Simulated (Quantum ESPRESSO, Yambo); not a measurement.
# Beyond one shot: SrHfN2 (R-3m), part 2 of 2

Aim: iterate the self-energy on SrHfN2 (R-3m) and follow the gap from cycle to cycle.

Quantum ESPRESSO 7.5 and Yambo 5.3.0; LDA and many-body steps on it, plane waves. Known limits of the many-body steps: not at the basis limit; no spin-orbit coupling.

So far. Step 2 (Empty states on the mesh, 4×4×4 mesh, 76 bands): On this mesh the gap is 0.237 eV. Step 4 (G0W0): The gap on the mesh goes from 0.24 eV to 0.80 eV, a correction of +0.56 eV.

## 5. evGW0, cycle 1

This step: evGW0 on LDA, plane waves, norm-conserving pseudopotentials.

Contents of gw2.in:

```
HF_and_locXC
gw0
dyson
ppa
em1d
rim_cut
RandQpts= 1000000
RandGvec= 1 RL
EXXRLvcs= 72 Ry
VXCRLvcs= 288 Ry
Chimod= "HARTREE"
% BndsRnXp
 1 | 76 |
%
NGsBlkXp= 7 Ry
% LongDrXp
 1 | 1 | 1 |
%
% GbndRnge
 1 | 76 |
%
DysSolver= "n"
ExtendOut
PPAPntXp= 27.21138 eV
% QPkrange
 1 | 13 | 9 | 22 |
%
GfnQPdb= "E < ./gw1/ndb.QP"
```

Started as:

```console
$ OMP_NUM_THREADS=1 mpirun -n 4 yambo -F gw2.in -J gw2,gw1_W -C gw2 > gw2.log
```

The log of the run:

```text
 Yambo, version 5.3.0

 [02] CORE Variables Setup
 =========================

  [... cell, symmetries and grids as in the set-up ...]

  [02.05] Energies & Occupations
  ==============================

  [X] === General ===
  [X] Electronic Temperature                        :  0.000000  0.000000 [eV K]
  [X] Bosonic    Temperature                        :  0.000000  0.000000 [eV K]
  [X] Finite Temperature mode                       : no
  [X] El. density                                   :  0.55375E+24 [cm-3]
  [X] Fermi Level                                   :  11.97338 [eV]

  [X] === Gaps and Widths ===
  [X] Conduction Band Min                           :  0.236695 [eV]
  [X] Valence Band Max                              :  0.000000 [eV]
  [X] Filled Bands                                  :  16
  [X] Empty Bands                                   :   17   76
  [X] Direct Gap                                    :  0.803255 [eV]
  [X] Direct Gap localized at k                     :   7
  [X] Indirect Gap                                  :  0.236695 [eV]
  [X] Indirect Gap between kpts                     :   1   7
  [X] Last valence band width                       :  1.289801 [eV]
  [X] 1st conduction band width                     :  3.029128 [eV]

 [03] Transferred momenta grid and indexing
 ==========================================

 IBZ Q-points                                      :  13
 BZ  Q-points                                      :   64

 K/Q-points units:
 rlu = crystal or reduced units; cc = cartesian coordinates; iku = interal k-units

 Q [ 1]         [rlu]:  0.000000  0.000000  0.000000
 Q [ 2]         [rlu]: -0.83244E-16 -0.69366E-16  0.25000
 Q [ 3]         [rlu]:  0.19121E-15  0.16345E-15 -0.50000
[...]
[G+QP] Direct Gap                                 :  1.442004 [eV]
  [G+QP] Direct Gap localized at k                  :   7
  [G+QP] Indirect Gap                               :  0.800744 [eV]
  [G+QP] Indirect Gap between kpts                  :   1   7
  [G+QP] Last valence band width                    :  1.388951 [eV]
  [G+QP] 1st conduction band width                  :  3.412207 [eV]

  [coarse-grid] Minimum Bare Gap        [ev]:  0.236695
  [coarse-grid] Minimum Gap Correction  [ev]:  0.564049

  Eqp @ K [ 1]
  -64.28778 -35.52985 -31.49690 -31.16013 -31.16013 -17.17334 -16.10307 -16.10307
   -14.1039     -11.8036     -4.84923     -3.01059     -3.01033    -0.213373    -0.855114E-4   0.00000
   2.973922  3.975576  3.975337  4.228852  6.460098  6.460073  7.374592  8.061355
[...]
Eqp @ K [ 2]
[...]
Eqp @ K [ 3]
[...]
Eqp @ K [ 8]
[...]
Eqp @ K [ 9]
[...]
[... 4 further rows ...]
   3.682456  4.421580  4.421589  4.285927  6.563489  6.563965  7.194450  8.459523
    9.25503   9.25503   9.54034   9.54034  14.18724  15.22540  18.59048  18.79211

 [07] Dipoles
 ============

  [07.01] Setup: observables and procedures
  =========================================

 [08] Dynamic Dielectric Matrix (PPA)
 ====================================

   Sc/G bands                                       :    1   76
   Sc/G damping                                     :  0.100000 ev
   Sc bands terminator                              : no
   Sx RL components                                 :   4021

   QP @ state[ 1 ] K range                          :   1  13
   QP @ state[ 1 ] b range                          :   9  22
   GF energies kind                                 : Slater exchange(X)+Perdew & Wang(C)+ E < ./gw1/ndb.QP + @E Fit
   GF WF`s kind                                     : Slater exchange(X)+Perdew & Wang(C)
   Xs energies kind                                 : Slater exchange(X)+Perdew & Wang(C)
   Xs WF`s kind                                     : Slater exchange(X)+Perdew & Wang(C)

 [13] Game Over & Game summary
```

This step gave:

| Item | Value |
| --- | --- |
| quasiparticle gap on the mesh | 0.8787 eV |
| gap of the density functional on the mesh | 0.2367 eV |
| k of the valence top | 0, 0, 0 |
| k of the conduction bottom | 0, -0.5, -0.5 |
| least direct quasiparticle gap on the computed points | 1.530 eV |
| Z at the valence top | 0.7853 |
| Z at the conduction bottom | 0.8315 |

Against G0W0 in Yambo (4×4×4 mesh, 76 bands, screening to 95.2 eV, Godby-Needs plasmon pole), the gap moves by +0.078 eV.

The program's own table gives 0.974 eV, which is too large where the input levels are shifted: this version takes Σc at the unshifted level E₀, yet steps from the shifted one. The value above is the Newton step from E₀, E₀ + Z(Σc + Σx − Vxc), rebuilt from the printed columns.

## 6. evGW0, cycle 2

The corrected levels of the last cycle go back in.

gw3.in, as its differences from gw2.in of step 5:

```diff
@@ -27,2 +27,2 @@
 %
-GfnQPdb= "E < ./gw1/ndb.QP"
+GfnQPdb= "E < ./gw2_fix/ndb.QP"
```

Started as:

```console
$ OMP_NUM_THREADS=1 mpirun -n 4 yambo -F gw3.in -J gw3,gw1_W -C gw3 > gw3.log
```

The log of the run:

```text
 Yambo, version 5.3.0

 [02] CORE Variables Setup
 =========================

  [... cell, symmetries and grids as in the set-up ...]

  [02.05] Energies & Occupations
  ==============================

  [X] === General ===
  [X] Electronic Temperature                        :  0.000000  0.000000 [eV K]
  [X] Bosonic    Temperature                        :  0.000000  0.000000 [eV K]
  [X] Finite Temperature mode                       : no
  [X] El. density                                   :  0.55375E+24 [cm-3]
[...]
Sc bands terminator                              : no
   Sx RL components                                 :   4021

   QP @ state[ 1 ] K range                          :   1  13
   QP @ state[ 1 ] b range                          :   9  22
   GF energies kind                                 : Slater exchange(X)+Perdew & Wang(C)+ E < ./gw1/ndb.QP + @E Fit+ E < ./gw2_fix/ndb.QP + @E Fit
   GF WF`s kind                                     : Slater exchange(X)+Perdew & Wang(C)
   Xs energies kind                                 : Slater exchange(X)+Perdew & Wang(C)
   Xs WF`s kind                                     : Slater exchange(X)+Perdew & Wang(C)

 [13] Game Over & Game summary
```

This step gave:

```
quasiparticle gap on the mesh                         : 0.8899 eV
gap of the density functional on the mesh             : 0.2367 eV
k of the valence top                                  : 0, 0, 0
k of the conduction bottom                            : 0, -0.5, -0.5
least direct quasiparticle gap on the computed points : 1.542 eV
```

Against the cycle before, the gap moves by +0.011 eV.

The program's own table gives 0.997 eV, which is too large where the input levels are shifted: this version takes Σc at the unshifted level E₀, yet steps from the shifted one. The value above is the Newton step from E₀, E₀ + Z(Σc + Σx − Vxc), rebuilt from the printed columns.

## 7. evGW0, cycle 3

gw4.in, as its differences from gw3.in of step 6:

```diff
@@ -27,2 +27,2 @@
 %
-GfnQPdb= "E < ./gw2_fix/ndb.QP"
+GfnQPdb= "E < ./gw3_fix/ndb.QP"
```

Started as:

```console
$ OMP_NUM_THREADS=1 mpirun -n 4 yambo -F gw4.in -J gw4,gw1_W -C gw4 > gw4.log
```

The log of the run:

```text
 Yambo, version 5.3.0

 [02] CORE Variables Setup
 =========================

  [... cell, symmetries and grids as in the set-up ...]

  [02.05] Energies & Occupations
  ==============================

  [X] === General ===
  [X] Electronic Temperature                        :  0.000000  0.000000 [eV K]
  [X] Bosonic    Temperature                        :  0.000000  0.000000 [eV K]
  [X] Finite Temperature mode                       : no
  [X] El. density                                   :  0.55375E+24 [cm-3]
[...]
Sc bands terminator                              : no
   Sx RL components                                 :   4021

   QP @ state[ 1 ] K range                          :   1  13
   QP @ state[ 1 ] b range                          :   9  22
   GF energies kind                                 : Slater exchange(X)+Perdew & Wang(C)+ E < ./gw1/ndb.QP + @E Fit+ E < ./gw2_fix/ndb.QP + @E Fit+ E < .
   GF WF`s kind                                     : Slater exchange(X)+Perdew & Wang(C)
   Xs energies kind                                 : Slater exchange(X)+Perdew & Wang(C)
   Xs WF`s kind                                     : Slater exchange(X)+Perdew & Wang(C)

 [13] Game Over & Game summary
```

This step gave:

```yaml
quasiparticle_gap_on_the_mesh: 0.8915 eV
gap_of_the_density_functional_on_the_mesh: 0.2367 eV
k_of_the_valence_top: 0, 0, 0
k_of_the_conduction_bottom: 0, -0.5, -0.5
least_direct_quasiparticle_gap_on_the_computed_points: 1.544 eV
```

Against the cycle before, the gap moves by +0.002 eV.

The program's own table gives 1.001 eV, which is too large where the input levels are shifted: this version takes Σc at the unshifted level E₀, yet steps from the shifted one. The value above is the Newton step from E₀, E₀ + Z(Σc + Σx − Vxc), rebuilt from the printed columns.

## 8. The runs together

| run | mesh | bands | screening cutoff (eV) | DFT gap (eV) | gap on the mesh (eV) | direct (eV) |
| --- | --- | --- | --- | --- | --- | --- |
| G0W0 | 4×4×4 | 76 | 95.2 | 0.237 | 0.801 | 1.442 |
| evGW0, cycle 1 | 4×4×4 | 76 | 95.2 | 0.237 | 0.879 | 1.530 |
| evGW0, cycle 2 | 4×4×4 | 76 | 95.2 | 0.237 | 0.890 | 1.542 |
| evGW0, cycle 3 | 4×4×4 | 76 | 95.2 | 0.237 | 0.892 | 1.544 |

## 9. What came out

```
G0W0           : 0.801 eV
evGW0, cycle 1 : 0.879 eV
evGW0, cycle 2 : 0.890 eV
evGW0, cycle 3 : 0.892 eV
known limits   : not at the basis limit; no spin-orbit coupling
```

In words: evGW0 ends at 0.89 eV, +0.09 eV from G0W0, after 3 cycles; the last moved the gap by 0.002 eV. Bands and cutoff are finite, so the gap is not at the basis limit. The miss can reach some tenths of an eV and take either sign; the mesh is an error of its own. The many-body steps are scalar-relativistic: spin-orbit coupling is not in them.

[Paths, hosts, dates, memory and timing lines, banners, echoed tables and standing remarks are left out of the program output.]

[Logs are printed without paths, hosts, clocks, repeated set-up lines and the standing remarks that a program may print on its own settings, such as how far it seeks lower states.]

[Runs of the session that timed out or met a known fault of the program may be left out.]

[Hosts, paths, dates, database ids (printed as entryN), source tags and the programs' standing remarks are cut or masked in the printed files.]
